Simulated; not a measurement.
# C (Fd-3m): H_i (antibonding, by C), q = −1

Aim: the structure, spin and electronic states of H_i (antibonding, by C) in C (Fd-3m) with charge −1. The model is a cell of 128 host atoms with 1 H put in.

Main program and level: unnamed code; plane-wave PAW DFT, PBEsol; relaxation and single points of a defect supercell at fixed charge in a uniform background.

**1. The structure**

The cell holds 129 atoms: 128 C and 1 H. Its edges and angles: a = 9.750 Å, b = 9.750 Å, c = 9.750 Å, α = 60.0°, β = 60.0°, γ = 60.0°. It derives from C (space group Fd-3m). Nearest the centre at fractional (0.634, 0.455, 0.455): H129 at 0.00 Å, C85 at 1.07 Å, C84 at 1.52 Å, C78 at 1.52 Å, C86 at 1.52 Å, C109 at 1.68 Å, C115 at 1.68 Å, C117 at 1.68 Å. The cell carries charge −1.

Screening for the image-charge correction: ε∞ = 5.87, ε0 = 5.87, from a response run on this crystal (DFPT, PBEsol) at that run's own cell.

The relaxed host is scaled by −3.0 % along all axes; the dielectric constants are those of the unstrained host.

The cell's shortest repeat is 9.8 Å.

**2. Relaxing the atoms, PBEsol**

Each atom starts 0.05 Å or so off its site in a random direction: a symmetric start keeps its symmetry, and would miss off-centre moves and Jahn–Teller distortions. Forces are taken at one point at (¼, ¼, ¼). The cell holds 1 electron more than the neutral one, with a uniform background that keeps it neutral on the whole.

Input file qm1.relax/input.yaml:

```yaml
crystal:
  lattice:
    - [0.0, 6.89429801, 6.89429801]
    - [6.89429801, 0.0, 6.89429801]
    - [6.89429801, 6.89429801, 0.0]
  atoms:
    - { symbol: C, position: [0.0, 0.0, 0.0] }
    - { symbol: C, position: [0.0625, 0.0625, 0.0625] }
[... 8 atom lines left out ...]
    - { symbol: C, position: [0.0, 0.25, 0.25] }
    - { symbol: C, position: [0.0625, 0.3125, 0.3125] }
    - { symbol: C, position: [0.0, 0.25, 0.5] }
[... 5 atom lines left out ...]
    - { symbol: C, position: [0.0, 0.5, 0.25] }
[... 26 atom lines left out ...]
    - { symbol: C, position: [0.3125, 0.3125, 0.5625] }
[... 1 atom line left out ...]
    - { symbol: C, position: [0.3125, 0.3125, 0.8125] }
[... 3 atom lines left out ...]
    - { symbol: C, position: [0.3125, 0.5625, 0.3125] }
    - { symbol: C, position: [0.25, 0.5, 0.5] }
    - { symbol: C, position: [0.3125, 0.5625, 0.5625] }
    - { symbol: C, position: [0.25, 0.5, 0.75] }
    - { symbol: C, position: [0.3125, 0.5625, 0.8125] }
[... 3 atom lines left out ...]
    - { symbol: C, position: [0.3125, 0.8125, 0.3125] }
    - { symbol: C, position: [0.25, 0.75, 0.5] }
    - { symbol: C, position: [0.3125, 0.8125, 0.5625] }
[... 7 atom lines left out ...]
    - { symbol: C, position: [0.5625, 0.0625, 0.5625] }
[... 1 atom line left out ...]
    - { symbol: C, position: [0.5625, 0.0625, 0.8125] }
[... 3 atom lines left out ...]
    - { symbol: C, position: [0.5625, 0.3125, 0.3125] }
    - { symbol: C, position: [0.5, 0.25, 0.5] }
    - { symbol: C, position: [0.5625, 0.3125, 0.5625] }
    - { symbol: C, position: [0.5, 0.25, 0.75] }
    - { symbol: C, position: [0.5625, 0.3125, 0.8125] }
[... 1 atom line left out ...]
    - { symbol: C, position: [0.5625, 0.5625, 0.0625] }
    - { symbol: C, position: [0.5, 0.5, 0.25] }
    - { symbol: C, position: [0.5625, 0.5625, 0.3125] }
    - { symbol: C, position: [0.5, 0.5, 0.5] }
    - { symbol: C, position: [0.5625, 0.5625, 0.5625] }
    - { symbol: C, position: [0.5, 0.5, 0.75] }
    - { symbol: C, position: [0.5625, 0.5625, 0.8125] }
[... 1 atom line left out ...]
    - { symbol: C, position: [0.5625, 0.8125, 0.0625] }
    - { symbol: C, position: [0.5, 0.75, 0.25] }
    - { symbol: C, position: [0.5625, 0.8125, 0.3125] }
    - { symbol: C, position: [0.5, 0.75, 0.5] }
[... 8 atom lines left out ...]
    - { symbol: C, position: [0.8125, 0.0625, 0.5625] }
[... 4 atom lines left out ...]
    - { symbol: C, position: [0.75, 0.25, 0.25] }
    - { symbol: C, position: [0.8125, 0.3125, 0.3125] }
    - { symbol: C, position: [0.75, 0.25, 0.5] }
    - { symbol: C, position: [0.8125, 0.3125, 0.5625] }
    - { symbol: C, position: [0.75, 0.25, 0.75] }
[... 2 atom lines left out ...]
    - { symbol: C, position: [0.8125, 0.5625, 0.0625] }
    - { symbol: C, position: [0.75, 0.5, 0.25] }
    - { symbol: C, position: [0.8125, 0.5625, 0.3125] }
    - { symbol: C, position: [0.75, 0.5, 0.5] }
    - { symbol: C, position: [0.8125, 0.5625, 0.5625] }
[... 4 atom lines left out ...]
    - { symbol: C, position: [0.75, 0.75, 0.25] }
[... 5 atom lines left out ...]
    - { symbol: H, position: [0.633796, 0.455401, 0.455401] }
  host:
    repeats: [4, 4, 4]
    atoms:
      - { symbol: C, position: [0.0, 0.0, 0.0] }
      - { symbol: C, position: [0.25, 0.25, 0.25] }
total_charge: -1
basis:
  ecutwfc: 420
  xc_grid: 2
hamiltonian:
  xc: pbesol
  pseudopotentials: { kind: paw, paw: { folder: soft_1 }, xc_functional: pbe }
kpoints:
  mp_grid: { grid: [1, 1, 1], shift: [0.25, 0.25, 0.25] }
scf:
  occupations: { method: fixed }
  max_iter: 80
output:
  forces: true
  charged_corrections:
    epsilon: 5.87
    static_epsilon: 5.87
    defect_position: [0.633796, 0.455401, 0.455401]
relax:
  f_tol: 0.02
  max_steps: 80
  random_displacement: { amplitude: 0.05, seed: 3147 }
checkpoint:
  write: "../qm1.relax.run"
  compress: false
  write_wavefunctions: true
  write_every: 100000
```

The run is started by

```console
$ dft run input.yaml --threads 4 --pin off --max-ram 7536MiB --backend cpu --events-out ev --progress --plain --runs-dir out
```

Numbers of over 12 decimals in the logs are rounded to 6 here.

What it wrote:

```text
[... repeated set-up lines and file paths are left out, and long positions are rounded to six places ...]
Engine: dft, aarch64-unknown-linux-gnu
Pseudopotentials: kind: paw
Pseudopotential: C, paw, valence charge 4, recommended cutoff 420 eV (normal), soft_1/C.paw
Pseudopotential: H, paw, valence charge 1, recommended cutoff 420 eV (normal), soft_1/H.paw
Functional definition: PBEsol
  exchange = pbesol_x
  correlation = pbesol_c
Crystal: 129 atoms, lattice volume = 655.391 Å³
Basis set: ecut = 420 eV, 12675 PW (Γ), exchange–correlation on 144×144×144 points (8 copies of the dense FFT grid, shifted against one another)
Bands: 386, of which v1, the nominal top of the filled ones, is band 257 counted from 1 (256 counted from 0)
Symmetry: 1 space group operations
k-points: 1
Non-local potential: C, projectors of the file, l = 0: 2, l = 1: 2, l = 2: 1
Non-local potential: H, projectors of the file, l = 0: 2, l = 1: 1
PAW form: soft (Blöchl's): semilocal exchange-correlation on the pseudo side does not see the compensation charge
PAW frozen core: C, regenerated for the run's functional, and the local potential with it (the file was generated under x = pbe(κ = 0.804, μ = 0.219515), c = pbe(β = 0.066725))
PAW one-centre angular grid: C, 110 points (default); XC on 64 Gauss nodes
PAW one-centre angular grid: H, 110 points (default); XC on 64 Gauss nodes
Initial density: superposition of atomic densities (chi_scale 0.1, normalization cell, long waves kept (reshape's long-wave potential 0.04 eV rms))
Initial wavefunctions: pseudopotential atomic-orbital guess
Functional: x = pbesol(κ = 0.804, μ = 0.123457), c = pbesol(β = 0.046)
SCF iter   1: F=—  HF=-31590.372636 eV  |F-HF|=—  |Δ(HF+E_count)|=         —  Δρ=1.64e-1  dr2=1.24e2  ethr=3.10e-3  ⟨swp⟩=4.0  Hψ=1311  notcnv=0  defer=121
preconditioner: auto → Resta (q_TF=auto, 2.620 Å⁻¹)  ε∞=4.2  [insulator: Δε(μ)=1.667 eV  Ē_g=18.421 eV  n_scr=180 (ndim 8)  ℏωp=32.9 eV  f_vac=0.000  ε∞_Penn≈4.2]
SCF iter   2: F=—  HF=-31555.536935 eV  |F-HF|=—  |Δ(HF+E_count)|=    3.48e1  Δρ=8.81e-2  dr2=3.62e1  ethr=3.10e-3  ⟨swp⟩=2.0  Hψ=660  notcnv=0  defer=120
SCF iter   3: F=—  HF=-31540.949672 eV  |F-HF|=—  |Δ(HF+E_count)|=    1.46e1  Δρ=7.62e-3  dr2=2.34e-1  ethr=3.10e-3  ⟨swp⟩=2.0  Hψ=532  notcnv=0  defer=120
SCF iter   4: F=—  HF=-31541.029672 eV  |F-HF|=—  |Δ(HF+E_count)|=   8.00e-2  Δρ=2.76e-3  dr2=3.37e-2  ethr=4.55e-5  ⟨swp⟩=3.0  Hψ=713  notcnv=0  defer=127
SCF iter   5: F=—  HF=-31541.042466 eV  |F-HF|=—  |Δ(HF+E_count)|=   1.28e-2  Δρ=4.49e-4  dr2=2.04e-3  ethr=6.55e-6  ⟨swp⟩=3.0  Hψ=427  notcnv=0  defer=127
SCF iter   6: F=—  HF=-31541.043374 eV  |F-HF|=—  |Δ(HF+E_count)|=   9.08e-4  Δρ=9.91e-5  dr2=3.90e-5  ethr=3.96e-7  ⟨swp⟩=3.0  Hψ=447  notcnv=0  defer=127
SCF iter   7: F=-31541.043397 eV  HF=-31541.043397 eV  |F-HF|=7.75e-8  |Δ(HF+E_count)|=   2.30e-5  Δρ=2.40e-5  dr2=2.05e-6  ethr=1.95e-9  ⟨swp⟩=5.0  Hψ=974  notcnv=0
SCF 1 converged in 7 iterations: F = -31541.043397 eV  dr2 = 2.05e-6
  greatest PAW one-centre occupation: 0.674 electrons in one spin orbital (limit 2), on the C atom at site 79 (counted from 0), in its partial waves of l = 0
relax step   1: F+E_penalty+E_count = -31541.04339727 eV  Δ(F+E_penalty+E_count) = +0.000e0 eV  max|allowed force component| = 5.004e0 eV/Å  Δτ_max = 0.0000 Å  (7 SCF iters, dr2 threshold 1.00e-5 eV, accepted)
[... the SCF cycles and remarks between the steps are left out from here to the last step ...]
relax step   2: F+E_penalty+E_count = -31548.70262772 eV  Δ(F+E_penalty+E_count) = -7.659e0 eV  max|allowed force component| = 2.681e0 eV/Å  Δτ_max = 0.1395 Å  (5 SCF iters, dr2 threshold 1.00e-4 eV, accepted)
relax step   3: F+E_penalty+E_count = -31550.61460866 eV  Δ(F+E_penalty+E_count) = -1.912e0 eV  max|allowed force component| = 1.557e0 eV/Å  Δτ_max = 0.2000 Å  (5 SCF iters, dr2 threshold 1.00e-4 eV, accepted)
relax step   4: F+E_penalty+E_count = -31550.75702765 eV  Δ(F+E_penalty+E_count) = -1.424e-1 eV  max|allowed force component| = 8.482e-1 eV/Å  Δτ_max = 0.2000 Å  (5 SCF iters, dr2 threshold 1.00e-4 eV, accepted)
relax step   5: F+E_penalty+E_count = -31550.82619833 eV  Δ(F+E_penalty+E_count) = -6.917e-2 eV  max|allowed force component| = 1.759e-1 eV/Å  Δτ_max = 0.0797 Å  (4 SCF iters, dr2 threshold 1.00e-4 eV, accepted)
relax step   6: F+E_penalty+E_count = -31550.82953195 eV  Δ(F+E_penalty+E_count) = -3.334e-3 eV  max|allowed force component| = 1.038e-1 eV/Å  Δτ_max = 0.0226 Å  (4 SCF iters, dr2 threshold 1.93e-6 eV, accepted)
relax step   7: F+E_penalty+E_count = -31550.82951134 eV  Δ(F+E_penalty+E_count) = +2.060e-5 eV  max|allowed force component| = 7.279e-2 eV/Å  Δτ_max = 0.0099 Å  (4 SCF iters, dr2 threshold 6.74e-7 eV, rejected (line search))
relax step   8: F+E_penalty+E_count = -31550.82953216 eV  Δ(F+E_penalty+E_count) = -2.195e-7 eV  max|allowed force component| = 1.036e-1 eV/Å  Δτ_max = 0.0000 Å  (5 SCF iters, accepted)
relax step   9: F+E_penalty+E_count = -31550.82950917 eV  Δ(F+E_penalty+E_count) = +2.299e-5 eV  max|allowed force component| = 7.288e-2 eV/Å  Δτ_max = 0.0100 Å  (4 SCF iters, dr2 threshold 3.74e-6 eV, rejected (line search))
SCF iter   1: F=—  HF=-31550.830021 eV  |F-HF|=—  |Δ(HF+E_count)|=         —  Δρ=3.24e-4  dr2=4.50e-4  ethr=9.56e-7  ⟨swp⟩=5.0  Hψ=732  notcnv=0  defer=127
SCF iter   2: F=—  HF=-31550.829897 eV  |F-HF|=—  |Δ(HF+E_count)|=   1.24e-4  Δρ=1.64e-4  dr2=9.68e-5  ethr=8.76e-8  ⟨swp⟩=2.0  Hψ=395  notcnv=0  defer=125
SCF iter   3: F=—  HF=-31550.830892 eV  |F-HF|=—  |Δ(HF+E_count)|=   9.95e-4  Δρ=1.93e-5  dr2=1.75e-6  ethr=1.88e-8  ⟨swp⟩=2.0  Hψ=518  notcnv=0  defer=120
SCF iter   4: F=-31550.830891 eV  HF=-31550.830891 eV  |F-HF|=9.72e-9  |Δ(HF+E_count)|=   5.30e-7  Δρ=3.88e-6  dr2=4.88e-8  ethr=1.95e-11  ⟨swp⟩=3.0  Hψ=1227  notcnv=0
SCF 10 converged in 4 iterations: F = -31550.830891 eV  dr2 = 4.88e-8
relax step  10: F+E_penalty+E_count = -31550.83089130 eV  Δ(F+E_penalty+E_count) = -1.359e-3 eV  max|allowed force component| = 1.229e-2 eV/Å  Δτ_max = 0.0049 Å  (4 SCF iters, accepted)
NSCF: frozen V_eff on 1 k-points
the band table was solved once a step of the walk had ended and its energy, with any forces and stress, was formed, with the checks that follow a solve (1818 applications of the Hamiltonian). They found nothing against the state; [...]
SCF converged after 4 iterations
Free energy (F): -31550.830891 eV
Harris-Foulkes:  -31550.830891 eV  (|F-HF|=9.72e-9)
Internal energy: -31550.830891 eV  (E = F + TS)
E sigma→0 (E₀):  -31550.830891 eV
Fermi energy:    18.438420 eV
--- Per-component energies (eV) ---
  E_band       = 2905.746739
  E_kinetic    = 12013.784540
  E_local      = -6526.405567  (includes V_loc(G=0)·N_el)
  E_nonlocal   = 3002.136793
  E_hartree    = 1583.448918
  E_xc         = -6208.653105
  E_vxc        = -7700.044697  (∫ρ·V_xc dr)
  E_paw        = -12341.307730  (= ΣΔE_a)
  E_vpaw       = -1050.623511  (= ΣTr[D̂ρ^β])
  E_aug_tail   = 0.001424  (compensation charges beyond the density's cutoff)
  E_ewald      = -23076.537028
  E_core_change = 2.700862  (= ΣΔE_core)
  E_smearing   = -0.000000  (= −TS)
  E_closure    = -0.000000  (closes the sum)
  E_deformation_potential = -23.942153  (in the stress; not in F)
  Σ components = -31550.830891   (vs F -31550.830891, Δ=0.00e0)
--- Forces (eV/Å), atoms counted from 1 ---
  atom   1  C      0.00003922     0.00051318    -0.00018901
  atom   2  C     -0.00072516     0.00013152     0.00068002
  [... 75 atoms left out ...]
  atom  78  C      0.00245636     0.00450877     0.00246132
  [... 5 atoms left out ...]
  atom  84  C      0.00212551     0.00280698     0.00320356
  atom  85  C      0.00059347    -0.00091545    -0.00090090
  atom  86  C     -0.00049443    -0.00021546    -0.00216963
  [... 21 atoms left out ...]
  atom 108  C     -0.00018707    -0.00061025    -0.00036890
  atom 109  C      0.00315946    -0.00403481     0.00123337
  atom 110  C      0.00130536     0.00180528    -0.00544463
  [... 4 atoms left out ...]
  atom 115  C     -0.00014028    -0.00096398    -0.00273224
  [... 1 atom left out ...]
  atom 117  C      0.00529196     0.00240667     0.00197049
  [... 11 atoms left out ...]
  atom 129  H     -0.01228715    -0.00035970     0.00215666
  max |Σ_I F_I| component: 7.41e-5 eV/Å
--- Charged-cell corrections in eV (Makov–Payne, q = -1.000 e, ε = 5.870) ---
  F (periodic)     = -31550.830891  (uncorrected; the corrections below are reported, never added to it)
  E_corr1          = +0.407840  (monopole, q²α_M/2εL)
  F Makov-Payne    = -31550.423051  (F + E_corr1; no measured alignment; for a localised charge, not one spread in a band: unchecked)
  no potential alignment in this run, which stands beside a crystal: run the host's input off dft write-host-input, and read the two finished runs by dft place-levels (neither reads a slab, a wire or a sheet, whose cell leaves a vacuum)
--- Band table (eV) ---
  k-point 0: bands = ["-7.6057", "-6.6793", "-6.0943", "-6.0574", [... 378 left out ...] "26.8950", "26.8950", "26.9031", "26.9397"]
--- Relaxed structure (10 steps of the walk, 8 accepted, 0 SCFs on fresh bases) ---
  F+E_penalty+E_count = -31550.83089130 eV   max|allowed force component| = 1.229e-2 eV/Å
  atoms:
    - { symbol: C, position: [2.361713870217413e-5, -0.000123, 0.000432] }
    - { symbol: C, position: [0.062531, 0.062486, 0.063045] }
    [... 75 atoms left out ...]
    - { symbol: C, position: [0.560645, 0.310553, 0.565237] }
    [... 5 atoms left out ...]
    - { symbol: C, position: [0.560641, 0.564687, 0.311112] }
    - { symbol: C, position: [0.503325, 0.498815, 0.499371] }
    - { symbol: C, position: [0.560356, 0.564476, 0.565024] }
    [... 21 atoms left out ...]
    - { symbol: C, position: [0.814747, 0.310583, 0.311149] }
    - { symbol: C, position: [0.748929, 0.253141, 0.499411] }
    - { symbol: C, position: [0.814540, 0.310292, 0.564997] }
    [... 4 atoms left out ...]
    - { symbol: C, position: [0.748917, 0.498845, 0.253734] }
    [... 1 atom left out ...]
    - { symbol: C, position: [0.749050, 0.498969, 0.499523] }
    [... 11 atoms left out ...]
    - { symbol: H, position: [0.686814, 0.436952, 0.437525] }
```

It took 2 min on 4 threads of Arm Neoverse V1, shared host; peak memory 1.8 GiB.

The steps of the relaxation:

```tsv
step	energy less that of the first step (eV)	largest force component (eV/Å)
1	0.0000	5.0040
2	-7.6592	2.6809
3	-9.5712	1.5574
4	-9.7136	0.8482
5	-9.7828	0.1759
6	-9.7861	0.1038
7	-9.7861	0.0728
8	-9.7861	0.1036
9	-9.7861	0.0729
10	-9.7875	0.0123
```

Relaxation steps 7, 9 were tried and not accepted.

The atoms that moved most (Å, from the sites as typed, ahead of the random displacement, the mean shift of all atoms taken out):

```tsv
atom	dx	dy	dz	length
H129	-0.251	0.237	0.237	0.419
C86	0.030	-0.003	-0.003	0.030
C84	0.005	-0.028	0.001	0.028
C78	0.005	0.001	-0.028	0.028
C115	0.017	0.013	-0.017	0.027
C109	0.017	-0.017	0.013	0.027
C54	0.019	-0.013	-0.013	0.027
C116	0.001	-0.003	0.026	0.026
```

The largest force component ends at 0.0123 eV/Å, within the tolerance of 0.02 eV/Å. The energy fell by 9.79 eV, counted from the randomly displaced start.

Neighbours of H129 at the end:

```tsv
atom	distance (Å)
C85	1.461
C115	1.463
C109	1.463
C117	1.483
C78	1.741
C84	1.741
C108	1.743
C86	1.758
C110	1.759
C116	1.760
```

[end of part 1 of 2]

[Logs are printed without paths, hosts, clocks, repeated set-up lines and the standing remarks that a program may print on its own settings, such as how far it seeks lower states.]

[Hosts, paths, dates, database ids (printed as entryN), source tags and the programs' standing remarks are cut or masked in the printed files.]

[A defect's name tells the site on which it was built; relaxed atoms can leave that site.]

[For some hosts the program warned that the k-mesh of the response run may be too coarse for force constants and the static dielectric constant; such warnings are not shown here.]
